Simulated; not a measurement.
# AlN (F-43m) under uniaxial strain along [110], part 3 of 3

Aim: how do the optical modes of AlN (F-43m) shift and split under this strain?

DFT LDA, scalar-relativistic, plane waves, PAW; PAW set soft_1.

So far, mean static dielectric tensor (ions relaxed, fixed cell): step 4 (zone-centre response at rest) 8.36.

## Step 8: Modes of this member: uniaxial strain of -4 % along [110]

The zone-centre modes follow for uniaxial strain of -4 % along [110].

File input.yaml:

```yaml
crystal:
  lattice:
    - [-0.0379598288, 2.1221626107, 2.2214846052]
    - [2.1221626107, -0.0379598288, 2.2214846052]
    - [2.0842027819, 2.0842027819, 0.0]
  atoms:
    - { symbol: "N", position: [0.2525180748, 0.2525180748, 0.2474819252] }
    - { symbol: Al, position: [-0.0025180748, -0.0025180748, 0.0025180748] }
kpoints:
  mp_grid: { grid: [12, 12, 12] }
hamiltonian:
  xc: lda
  pseudopotentials: { kind: paw, paw: { folder: soft_1 }, xc_functional: pbe }
scf:
  occupations: { method: fixed }
output:
  eigenvalues: true
phonons:
  method: dfpt
```

On the command line:

```bash
$ dft run input.yaml --threads 4 --pin off --max-ram 10240MiB --backend cpu --events-out ev --progress --plain --runs-dir out
```

Numbers of over 12 decimals in the logs are rounded to 6 here.

The log of the run:

```text
[...]
Crystal: 2 atoms, lattice volume = 20.003 Å³
Basis set: ecut = 420 eV, 375 PW (Γ), exchange–correlation on 48×48×48 points (8 copies of the dense FFT grid, shifted against one another)
Bands: 8, of which v1, the nominal top of the filled ones, is band 4 counted from 1 (3 counted from 0)
Symmetry: 4 space group operations
k-points: 476 of 1728 (irreducible under 2 space group operations, time reversal used)
[...]
SCF converged after 8 iterations
Free energy (F): -889.774976 eV
[...]
Internal energy: -889.774976 eV  (E = F + TS)
E sigma→0 (E₀):  -889.774976 eV
Fermi energy:    7.378041 eV
[...]
--- Band table (eV; the first three rows and the last of 476) ---
[...]
ASR residual: 2.132e-4 → 0.000e0 eV/Å²; symmetrization residual: 6.652e-7 eV/Å²
  ASR residual per site (eV/Å²): 2.13e-4 7.72e-5
  Γ frequencies (cm⁻¹): 0.00 0.00 0.00 667.19 683.51 700.73
[...]
```

Wall time 6.2 s (4 threads of Arm Neoverse V2, shared host); peak memory 0.46 GiB.

Numbers from this step:

```
sum-rule residual before enforcement                    : 2.13e-4 eV/Å²
highest optical mode at the zone centre (no LO-TO term) : 700.7 cm⁻¹
lowest optical zone-centre mode                         : 667.2 cm⁻¹
```

Without the LO-TO term. Patterns of degenerate modes are one choice out of their space. Modes at Γ, with each element's share of the kinetic energy:

```csv
mode,frequency (cm⁻¹),symmetry,N %,Al %
1,0.0,acoustic,34,66
2,0.0,acoustic,34,66
3,0.0,acoustic,34,66
4,667.2,B2,66,34
5,683.5,B1,66,34
6,700.7,A1,66,34
```

Without the LO-TO term the lowest optical mode is real, 667 cm⁻¹, and the highest lies at 700.7 cm⁻¹.

## Step 9: All members side by side

The members are set side by side, also those not shown above.

Stress is positive in compression; energies are extrapolated to zero smearing, and E0 is that at rest; the edges not held and the atoms are relaxed in each cell. State of the crystal along the series:

```
strain (%)  stress along the axis (GPa)  free strain along [-110] (%)  free strain along [001] (%)  E - E0 (meV/atom)  gap on mesh (eV)
        -4                        14.61                       -0.5031                        2.323              18.13              2.92
        -3                        10.62                        -0.388                        1.778              9.953             3.011
        -2                        6.862                       -0.2658                        1.209               4.32             3.097
        -1                        3.328                       -0.1363                       0.6167              1.049             3.176
         0                      8.81e-4                             0                            0                  0              3.25
         1                       -3.123                        0.1446                      -0.6424             0.9996             3.175
         2                       -6.049                        0.2977                       -1.315              3.914               3.1
         3                       -8.786                        0.4587                       -2.017              8.596             3.024
         4                       -11.34                        0.6282                       -2.752              14.91              2.95
```

Without the LO-TO term; optical modes are counted from below at rest and tracked from member to member by their patterns, and modes that stay within 0.3 cm⁻¹ of each other stand once; labels, where given, are those at rest; the edges not held and the atoms are relaxed in each cell. Optical modes along the series:

| strain (%) | optical mode 1 T2, moving along [001] (cm⁻¹) | optical mode 2 T2, moving along [110] (cm⁻¹) | optical mode 3 T2, moving along [-110] (cm⁻¹) |
| --- | --- | --- | --- |
| -4 | 700.7 | 683.5 | 667.2 |
| -3 | 691.7 | 679.7 | 666.3 |
| -2 | 682.8 | 675.4 | 665.6 |
| -1 | 673.8 | 670.5 | 665.2 |
| 0 | 665 | 665 | 665 |
| 1 | 656.2 | 659 | 665 |
| 2 | 647.4 | 652.5 | 665.3 |
| 3 | 638.7 | 645.5 | 665.8 |
| 4 | 630 | 638.2 | 666.5 |

Value and slope at zero strain of a cubic (a lower polynomial where under five rows exist) through the rows within 2 % of rest. Slopes at rest:

| mode | frequency (cm⁻¹) | shift per percent of strain (cm⁻¹) | shift per GPa of compressive stress (cm⁻¹) |
| --- | --- | --- | --- |
| optical mode 1 T2, moving along [001] | 665 | -8.84 | 2.74 |
| optical mode 2 T2, moving along [110] | 665 | -5.75 | 1.78 |
| optical mode 3 T2, moving along [-110] | 665 | -0.07 | 0.02 |

## Step 10: What came out

| Quantity | Value |
| --- | --- |
| members | 9 |
| highest optical mode at the zone centre (no LO-TO term), at rest | 665.0 cm⁻¹ |
| Young’s modulus along [110] | 322 GPa |
| optical mode 1 T2, moving along [001], shift per percent | -8.84 cm⁻¹ |
| optical mode 2 T2, moving along [110], shift per percent | -5.75 cm⁻¹ |
| optical mode 3 T2, moving along [-110], shift per percent | -0.07 cm⁻¹ |

In words: The stress changes by 3.22 GPa for each percent, a Young’s modulus of 322 GPa along [110]. For each percent the free edges respond with 0.14 % along [-110] and -0.63 % along [001]. The strain lowers the symmetry: the level at 665.0 cm⁻¹ splits, into 700.7, 683.5 and 667.2 cm⁻¹ at -4 %. Within 2 % of rest optical mode 3 T2, moving along [-110] bends away from a straight line, so a single slope holds only near rest. The fastest shift in the table of slopes is -8.8 cm⁻¹ for each percent (optical mode 1 T2, moving along [001]), or 2.7 cm⁻¹ for each GPa of compressive stress. For small strain, the measured shift of a line that Raman or infrared light can see, divided by its slope, estimates the stress, if the state of stress is of this kind. For infrared-active modes these slopes hold for the transverse lines; longitudinal ones carry the field and shift otherwise. These are harmonic frequencies at zero temperature: anharmonic shifts, linewidths and thermal expansion are left out. The PAW files were made for PBE; the program adapts parts of them to the functional of the run, but their partial waves stay those of PBE, an approximation that was not tested in this session. Only the zone centre was solved, so an instability at another wavevector cannot show here.

[Logs are printed without paths, hosts, clocks, repeated set-up lines and the standing remarks that a program may print on its own settings, such as how far it seeks lower states.]

[Hosts, paths, dates, database ids (printed as entryN), source tags and the programs' standing remarks are cut or masked in the printed files.]
